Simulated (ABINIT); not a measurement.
# WO3 (Pm-3m): G0W0 with ABINIT, start to end, part 2 of 3

Wanted: ground state, empty states, screening and self-energy for WO3 (Pm-3m).

ABINIT 10.8.3; PBEsol and many-body steps on it, plane waves. Known limits of the many-body steps: not at the basis limit; no spin-orbit coupling; coarse k mesh.

So far. Step 2 (Ground state): The gap is indirect, with the least direct gap 1.05 eV higher.

## (3) Bands along the symmetry lines

Level of this step: DFT, PBEsol, plane waves, norm-conserving pseudopotentials (ABINIT).

The cheap functional maps the bands first; the places of the edges decide which points the dearer methods must see.

run.abi reads:

```
acell 3*1.0 Angstrom
rprim 
  3.806204750000 0.000000000000 0.000000000000
  0.000000000000 3.806204750000 0.000000000000
  0.000000000000 0.000000000000 3.806204750000
ntypat 2
znucl 74 8
natom 4
typat 1 2 2 2
xred 
  0.000000000000 0.000000000000 0.000000000000
  0.000000000000 0.000000000000 0.500000000000
  0.000000000000 0.500000000000 0.000000000000
  0.500000000000 0.000000000000 0.000000000000
pp_dirpath "pseudos"
pseudos "W.upf, O.upf"
ecut 36
iscf -2
irdden 1
kptopt 0
nkpt 50
kpt 
  0.00000000 0.00000000 0.00000000
  0.00000000 0.06250000 0.00000000
  0.00000000 0.12500000 0.00000000
  0.00000000 0.18750000 0.00000000
  0.00000000 0.25000000 0.00000000
  0.00000000 0.31250000 0.00000000
  0.00000000 0.37500000 0.00000000
  0.00000000 0.43750000 0.00000000
  0.00000000 0.50000000 0.00000000
  0.06250000 0.50000000 0.00000000
  0.12500000 0.50000000 0.00000000
  0.18750000 0.50000000 0.00000000
  0.25000000 0.50000000 0.00000000
  0.31250000 0.50000000 0.00000000
  0.37500000 0.50000000 0.00000000
  0.43750000 0.50000000 0.00000000
  0.50000000 0.50000000 0.00000000
  0.43750000 0.43750000 0.00000000
  0.37500000 0.37500000 0.00000000
  0.31250000 0.31250000 0.00000000
  0.25000000 0.25000000 0.00000000
  0.18750000 0.18750000 0.00000000
  0.12500000 0.12500000 0.00000000
  0.06250000 0.06250000 0.00000000
  0.00000000 0.00000000 0.00000000
  0.06250000 0.06250000 0.06250000
  0.12500000 0.12500000 0.12500000
  0.18750000 0.18750000 0.18750000
  0.25000000 0.25000000 0.25000000
  0.31250000 0.31250000 0.31250000
  0.37500000 0.37500000 0.37500000
  0.43750000 0.43750000 0.43750000
  0.50000000 0.50000000 0.50000000
  0.43750000 0.50000000 0.43750000
  0.37500000 0.50000000 0.37500000
  0.31250000 0.50000000 0.31250000
  0.25000000 0.50000000 0.25000000
  0.18750000 0.50000000 0.18750000
  0.12500000 0.50000000 0.12500000
  0.06250000 0.50000000 0.06250000
  0.00000000 0.50000000 0.00000000
  0.50000000 0.50000000 0.50000000
  0.50000000 0.50000000 0.43750000
  0.50000000 0.50000000 0.37500000
  0.50000000 0.50000000 0.31250000
  0.50000000 0.50000000 0.25000000
  0.50000000 0.50000000 0.18750000
  0.50000000 0.50000000 0.12500000
  0.50000000 0.50000000 0.06250000
  0.50000000 0.50000000 0.00000000
istwfk *1
nband 27
nbdbuf 6
tolwfr 1e-07
nstep 50
prtwf 0
prtvol 0
indata_prefix "in"
outdata_prefix "out"
tmpdata_prefix "tmp"
```

Launch:

```sh
$ OMP_NUM_THREADS=1 mpirun -n 4 abinit run.abi > log
```

Numbers of over 12 decimals in the logs are rounded to 6 here.

Output:

```text
.Version 10.8.3 of ABINIT. v10.8.2 released Aug 2026.

 Symmetries : space group Pm -3 m (#221); Bravais cP (primitive cubic)
[... echo of the input left out ...]
== DATASET  1 ==================================================================
-   mpi_nproc: 4, omp_nthreads: 1 (-1 if OMP is not activated)

--- !DatasetInfo
iteration_state: {dtset: 1, }
dimensions: {natom: 4, nkpt: 50, mband: 27, nsppol: 1, nspinor: 1, nspden: 1, mpw: 3887, }
cutoff_energies: {ecut:  36.0, pawecutdg:  -1.0, }
electrons: {nelect:   3.20000000E+01, charge:   0.00000000E+00, occopt:   1.00000000E+00, tsmear:   1.00000000E-02, }

 Real(R)+Recip(G) space primitive vectors, cartesian coordinates (Bohr,Bohr^-1):
 R(1)=  7.1926846  0.0000000  0.0000000  G(1)=  0.1390301  0.0000000  0.0000000
 R(2)=  0.0000000  7.1926846  0.0000000  G(2)=  0.0000000  0.1390301  0.0000000
 R(3)=  0.0000000  0.0000000  7.1926846  G(3)=  0.0000000  0.0000000  0.1390301
 Unit cell volume ucvol=  3.7211146E+02 bohr^3
 Angles (23,13,12)=  9.00000000E+01  9.00000000E+01  9.00000000E+01 degrees

 getcut: wavevector=  0.0000  0.0000  0.0000  ngfft=  40  40  40
         ecut(hartree)=     36.000   => boxcut(ratio)=   2.05898

--- Pseudopotential description ------------------------------------------------
- W Generated using ONCVPSP code by D. R. Hamann
- 74.00000  14.00000  180301                  znucl, zion, pspdat
12 -116133 3 -1 1396                          pspcod,pspxc,lmax,lloc,mmax
     nproj     2     2     2     2
  pspatm : epsatm=   11.51367016
         --- l  ekb(1:nproj) -->
             0   13.027742    1.852033
             1    9.109631    1.414397
             2    4.487527    0.514612
[...]
pspatm: atomic psp has been read  and splines computed

- O Generated using ONCVPSP code by D. R. Hamann
-  8.00000   6.00000  180301                  znucl, zion, pspdat
12 -116133 2 -1 936                           pspcod,pspxc,lmax,lloc,mmax
     nproj     2     2     1     0
  pspatm : epsatm=    6.22910120
         --- l  ekb(1:nproj) -->
[...]
2   -1.335834
 pspatm: atomic psp has been read  and splines computed

--------------------------------------------------------------------------------

================================================================================
 prteigrs : about to open file out_EIG
 Non-SCF case, kpt    1 (  0.00000  0.00000  0.00000), residuals and eigenvalues=
  6.11E-08  2.63E-08  4.28E-08  8.66E-08  9.71E-08  1.81E-08  8.87E-08  1.16E-08
  1.92E-08  6.79E-08  2.34E-08  2.80E-08  4.19E-08  7.36E-08  4.64E-08  5.00E-08
  1.78E-08  6.32E-08  6.19E-08  4.82E-08  6.60E-08  6.10E-08  8.21E-07  1.96E-08
[...]
-2.6116E+00 -1.2957E+00 -1.2957E+00 -1.2957E+00 -5.3639E-01 -5.0646E-01
 -5.0646E-01  2.2073E-02  2.2073E-02  2.2073E-02  9.3558E-02  9.3558E-02
[...]
Non-SCF case, kpt    3 (  0.00000  0.12500  0.00000), residuals and eigenvalues=
[...]
Non-SCF case, kpt   49 (  0.50000  0.50000  0.06250), residuals and eigenvalues=
[...]
Non-SCF case, kpt   50 (  0.50000  0.50000  0.00000), residuals and eigenvalues=
[...]
5.4090E-02  6.6431E-02  6.6431E-02  1.3636E-01  2.8818E-01  2.8818E-01
  3.3845E-01  3.9715E-01  5.3211E-01  5.9035E-01  5.9035E-01  5.9741E-01
[...]
--- !ResultsGS
iteration_state: {dtset: 1, }
comment   : Summary of ground state results
lattice_vectors:
- [  7.1926846,   0.0000000,   0.0000000, ]
- [  0.0000000,   7.1926846,   0.0000000, ]
- [  0.0000000,   0.0000000,   7.1926846, ]
lattice_lengths: [   7.19268,    7.19268,    7.19268, ]
lattice_angles: [ 90.000,  90.000,  90.000, ] # degrees, (23, 13, 12)
lattice_volume:   3.7211146E+02
convergence: {deltae:  0.000E+00, res2:  0.000E+00, residm:  9.973E-08, diffor:  0.000E+00, }
etotal    :  -1.25361298E+02
entropy   :   0.00000000E+00
fermie    :   1.36784901E-01
cartesian_stress_tensor: null
pressure_GPa: null
xred      :
- [  0.0000E+00,   0.0000E+00,   0.0000E+00,  W]
- [  0.0000E+00,   0.0000E+00,   5.0000E-01,  O]
- [  0.0000E+00,   5.0000E-01,   0.0000E+00,  O]
- [  5.0000E-01,   0.0000E+00,   0.0000E+00,  O]
cartesian_forces: null
force_length_stats: {min: null, max: null, mean: null, }

 Integrated electronic density in atomic spheres:
 ------------------------------------------------
 Atom  Sphere_radius  Integrated_density
[...]
================================================================================

 ----iterations are completed or convergence reached----

 Mean square residual over all n,k,spin=   46.462E-09; max=  99.735E-09
 reduced coordinates (array xred) for    4 atoms
[...]
cartesian coordinates (angstrom) at end:
    1      0.000000     0.000000     0.000000
    2      0.000000     0.000000     1.903102
    3      0.000000     1.903102     0.000000
    4      1.903102     0.000000     0.000000
 length scales=  1.889726125908  1.889726125908  1.889726125908 bohr
              =  1.000000000000  1.000000000000  1.000000000000 angstroms
 prteigrs : about to open file out_EIG
 Eigenvalues (hartree) for nkpt=  50  k points:
 kpt#   1, nband= 27, wtk=  1.00000, kpt=  0.0000  0.0000  0.0000 (reduced coord)
[...]
kpt#   2, nband= 27, wtk=  1.00000, kpt=  0.0000  0.0625  0.0000 (reduced coord)
[...]
kpt#   3, nband= 27, wtk=  1.00000, kpt=  0.0000  0.1250  0.0000 (reduced coord)
[...]
kpt#  49, nband= 27, wtk=  1.00000, kpt=  0.5000  0.5000  0.0625 (reduced coord)
[...]
0.67304    0.69716    0.73958
 kpt#  50, nband= 27, wtk=  1.00000, kpt=  0.5000  0.5000  0.0000 (reduced coord)
[...]
-0.11553   -0.06555    0.00761    0.00761    0.05409    0.06643    0.06643    0.13636
   0.28818    0.28818    0.33845    0.39715    0.53211    0.59035    0.59035    0.59741
   0.67193    0.70101    0.73686

== END DATASET(S) ==============================================================
================================================================================

 -outvars: echo values of variables after computation  --------
            nband          27
             nkpt          50
          spgroup         221
 [... the other variables as echoed above ...]

 Calculation completed.
```

Wall time 25 s (4 MPI ranks of Arm Neoverse V1, shared host); peak memory 0.32 GiB.

Numbers from this step:

| Property | Result |
| --- | --- |
| gap | 0.5856 eV |
| k of the valence top | 0.5, 0.5, 0.5 |
| k of the conduction bottom | 0, 0, 0 |
| least direct gap | 1.637 eV |

The gap is 0.586 eV, as in the run before at this level.

Electronic bands along the path, in eV, zero at the top of the highest filled band:

```
    point  band 13  band 14  band 15  band 16  band 17  band 18  band 19  band 20
        Γ    -1.18    -1.05    -1.05    -1.05     0.59     0.59     0.59     5.62
  halfway    -2.07    -1.33    -1.08    -1.08     0.61     2.60     2.60     5.63
        X    -2.46    -1.47    -1.07    -1.07     0.64     4.10     4.10     5.63
  halfway    -2.05    -1.99    -1.67    -0.58     2.63     4.11     4.63     6.78
        M    -2.25    -1.91    -1.91    -0.01     4.12     4.12     5.49     7.08
  halfway    -1.94    -1.75    -1.69    -0.75     2.53     2.70     3.47     6.59
        Γ    -1.18    -1.05    -1.05    -1.05     0.59     0.59     0.59     5.62
  halfway    -3.98    -0.91    -0.91    -0.62     3.30     3.58     3.58     9.21
        R    -5.41     0.00     0.00     0.00     5.51     5.51     5.51     9.14
  halfway    -3.97    -0.81    -0.79    -0.47     3.50     4.57     4.72     9.28
        X    -2.46    -1.47    -1.07    -1.07     0.64     4.10     4.10     5.63
jump to R    -5.41     0.00     0.00     0.00     5.51     5.51     5.51     9.14
  halfway    -4.74    -0.62    -0.62    -0.01     4.66     4.66     5.50     9.84
        M    -2.25    -1.91    -1.91    -0.01     4.12     4.12     5.49     7.08
```

## (4) Empty states on the mesh, 4×4×4 mesh, 1025 bands

The sums over transitions need many empty states on a uniform mesh; this step solves for them.

run.abi reads:

```
acell 3*1.0 Angstrom
rprim 
  3.806204750000 0.000000000000 0.000000000000
  0.000000000000 3.806204750000 0.000000000000
  0.000000000000 0.000000000000 3.806204750000
ntypat 2
znucl 74 8
natom 4
typat 1 2 2 2
xred 
  0.000000000000 0.000000000000 0.000000000000
  0.000000000000 0.000000000000 0.500000000000
  0.000000000000 0.500000000000 0.000000000000
  0.500000000000 0.000000000000 0.000000000000
pp_dirpath "pseudos"
pseudos "W.upf, O.upf"
ecut 36
ngkpt 4 4 4
nshiftk 1
shiftk 0 0 0
kptopt 1
chksymbreak 0
irdden 1
istwfk *1
nband 1025
prtvol 0
optdriver 6
gwr_task "HDIAGO"
paral_kgb 0
occopt 1
indata_prefix "in"
outdata_prefix "out"
tmpdata_prefix "tmp"
```

Output:

```text
[banner, memory and clock lines left out]
.Version 10.8.3 of ABINIT. v10.8.2 released Aug 2026.

 Symmetries : space group Pm -3 m (#221); Bravais cP (primitive cubic)
[... echo of the input left out ...]
== DATASET  1 ==================================================================
-   mpi_nproc: 4, omp_nthreads: 1 (-1 if OMP is not activated)

--- !DatasetInfo
iteration_state: {dtset: 1, }
dimensions: {natom: 4, nkpt: 10, mband: 1025, nsppol: 1, nspinor: 1, nspden: 1, mpw: 3887, }
cutoff_energies: {ecut:  36.0, pawecutdg:  -1.0, }
electrons: {nelect:   3.20000000E+01, charge:   0.00000000E+00, occopt:   1.00000000E+00, tsmear:   1.00000000E-02, }

.Using double precision arithmetic; gwpc =  8

- Reading GS density from: in_DEN

--- Pseudopotential description ------------------------------------------------
- W Generated using ONCVPSP code by D. R. Hamann
- 74.00000  14.00000  180301                  znucl, zion, pspdat
12 -116133 3 -1 1396                          pspcod,pspxc,lmax,lloc,mmax
     nproj     2     2     2     2
  pspatm : epsatm=   11.51367016
         --- l  ekb(1:nproj) -->
             0   13.027742    1.852033
             1    9.109631    1.414397
             2    4.487527    0.514612
             3   47.292176    0.887489
 pspatm: atomic psp has been read  and splines computed

- O Generated using ONCVPSP code by D. R. Hamann
-  8.00000   6.00000  180301                  znucl, zion, pspdat
12 -116133 2 -1 936                           pspcod,pspxc,lmax,lloc,mmax
     nproj     2     2     1     0
  pspatm : epsatm=    6.22910120
         --- l  ekb(1:nproj) -->
             0    6.050032    0.820363
             1   -4.739617   -1.153841
             2   -1.335834
 pspatm: atomic psp has been read  and splines computed

   9.66431160E+02                                ecore*ucvol(ha*bohr**3)

 Total charge density [el/Bohr^3]
)     Maximum=    9.3318E-01  at reduced coord.    0.5000    0.9500    0.9500
)     Minimum=    3.0287E-04  at reduced coord.    0.5000    0.5000    0.5000
   Integrated=    3.2000E+01

 === KS gaps after direct diagonalization ===
 Indirect band gap semiconductor
 Fundamental gap:     0.585 (eV)
   VBM:     3.722 (eV) at k: [ 5.0000E-01,  5.0000E-01,  5.0000E-01]
   CBM:     4.307 (eV) at k: [ 0.0000E+00,  0.0000E+00,  0.0000E+00]
 Direct gap:         1.637 (eV) at k: [ 0.0000E+00,  0.0000E+00,  0.0000E+00]

== END DATASET(S) ==============================================================

 -outvars: echo values of variables after computation  --------
           etotal      0.0000000000E+00
            nband        1025
             nkpt          10
          spgroup         221
 [... the other variables as echoed above ...]

 Calculation completed.
```

Elapsed: 2.4 min, on 4 MPI ranks; peak memory 3.6 GiB; 9.7 min of CPU time.

Numbers from this step:

| Property | Result |
| --- | --- |
| gap | 0.5854 eV |
| k of the valence top | 0.5, 0.5, 0.5 |
| k of the conduction bottom | 0, 0, 0 |
| least direct gap | 1.637 eV |
| k points computed | 10 |
| lowest point of the top converged band, above the valence top | 386.8551 eV |

On this mesh the gap is 0.585 eV.

## (5) Screening, 4×4×4 mesh, 706 bands, screening to 390.5 eV

The RPA dielectric matrix is built and inverted for each q.

This step: RPA screening on PBEsol, plane waves, norm-conserving pseudopotentials.

run.abi: that of step 4 with these lines changed.

```diff
@@ -22,10 +22,11 @@
 chksymbreak 0
-irdden 1
 istwfk *1
-nband 1025
-prtvol 0
-optdriver 6
-gwr_task "HDIAGO"
-paral_kgb 0
 occopt 1
+irdwfk 1
+optdriver 3
+nband 706
+ecuteps 14.35
+inclvkb 2
+awtr 1
+symchi 1
 indata_prefix "in"
```

Output:

```text
.Version 10.8.3 of ABINIT. v10.8.2 released Aug 2026.

 Symmetries : space group Pm -3 m (#221); Bravais cP (primitive cubic)
[... echo of the input left out ...]
== DATASET  1 ==================================================================
-   mpi_nproc: 4, omp_nthreads: 1 (-1 if OMP is not activated)

--- !DatasetInfo
iteration_state: {dtset: 1, }
dimensions: {natom: 4, nkpt: 10, mband: 706, nsppol: 1, nspinor: 1, nspden: 1, mpw: 3887, }
cutoff_energies: {ecut:  36.0, pawecutdg:  -1.0, }
electrons: {nelect:   3.20000000E+01, charge:   0.00000000E+00, occopt:   1.00000000E+00, tsmear:   1.00000000E-02, }

 SCREENING: Calculation of the susceptibility and dielectric matrices

 Based on a program developped by R.W. Godby, V. Olevano, G. Onida, and L. Reining.
 Incorporated in ABINIT by V. Olevano, G.-M. Rignanese, and M. Torrent.
.Using double precision arithmetic ; gwpc =  8

[... cell and pseudopotentials left out ...]
--------------------------------------------------------------------------------

 ==== K-mesh for the wavefunctions ====
 Number of points in the irreducible wedge :    10
[... list of points left out ...]
 Together with 48 symmetry operations and time-reversal symmetry
 yields    64 points in the full Brillouin Zone.

 ==== Q-mesh for the screening function ====
 Number of points in the irreducible wedge :    10
[... list of points left out ...]
 Together with 48 symmetry operations and time-reversal symmetry
 yields    64 points in the full Brillouin Zone.

 setmesh: FFT mesh size selected  =    32x   32x   32
          total number of points  =        32768

 vcoul_init : cutoff-mode = AUXILIARY_FUNCTION
 q-points for optical limit:   1
     1)      0.000010    0.000020    0.000030

- screening: taking advantage of time-reversal symmetry
- Maximum band index for partially occupied states nbvw = 16
- Remaining bands to be divided among processors   nbcw = 690
- Number of bands treated by each node ~172

 Number of electrons calculated from density =   32.0000; Expected =   32.0000
 average of density, n =  0.085996
 r_s =    1.4054
 omega_plasma =   28.2875 [eV]

 calculating chi0 at frequencies [eV] :
  1    0.000000E+00    0.000000E+00
  2    0.000000E+00    2.828747E+01

--------------------------------------------------------------------------------
  q-point number  1        q = ( 0.000000, 0.000000, 0.000000) [r.l.u.]
--------------------------------------------------------------------------------
[... chi0 elements left out ...]
 For q-point:  0.000010 0.000020 0.000030
  dielectric constant =  15.7033
  dielectric constant without local fields =  16.4311

  Average fulfillment of the sum rule on Im[epsilon] for q-point    1 :     98.30  [%]
[... wings left out ...]
  q-point number  2        q = ( 0.250000, 0.000000, 0.000000) [r.l.u.]
--------------------------------------------------------------------------------
[... chi0 elements left out ...]
  Average fulfillment of the sum rule on Im[epsilon] for q-point    2 :    100.85  [%]

 [... 8 further q-points ...]
```

Elapsed: 35 min, on 4 MPI ranks; peak memory 5.1 GiB.

This step gave:

| Quantity | Value |
| --- | --- |
| ε∞ with local fields, on this mesh, along the program's q direction | 15.70 |
| the same without local fields | 16.43 |
| plasma frequency | 28.29 eV |
| plane waves in the screening matrix | 949 |

Local fields lower ε∞ by 4 %. On a Γ-centred mesh this coarse the value itself is usually too large, while a short band sum pulls it down.

(Part 2 of 3 ends here.)

[Paths, hosts, dates, memory and timing lines, banners, echoed tables and standing remarks are left out of the program output.]

[Logs are printed without paths, hosts, clocks, repeated set-up lines and the standing remarks that a program may print on its own settings, such as how far it seeks lower states.]

[Runs of the session that timed out or met a known fault of the program may be left out.]

[Hosts, paths, dates, database ids (printed as entryN), source tags and the programs' standing remarks are cut or masked in the printed files.]

[G0W0 gaps are taken among the corrected bands and points alone; a level outside them can change the order at an edge.]

[Where the unnamed code stands beside ABINIT at settings called matched, ABINIT's density can come from a denser mesh and the files from another edition; pairs whose starting gaps differed by over 0.03 eV were left out, so agreement reads better than it is.]
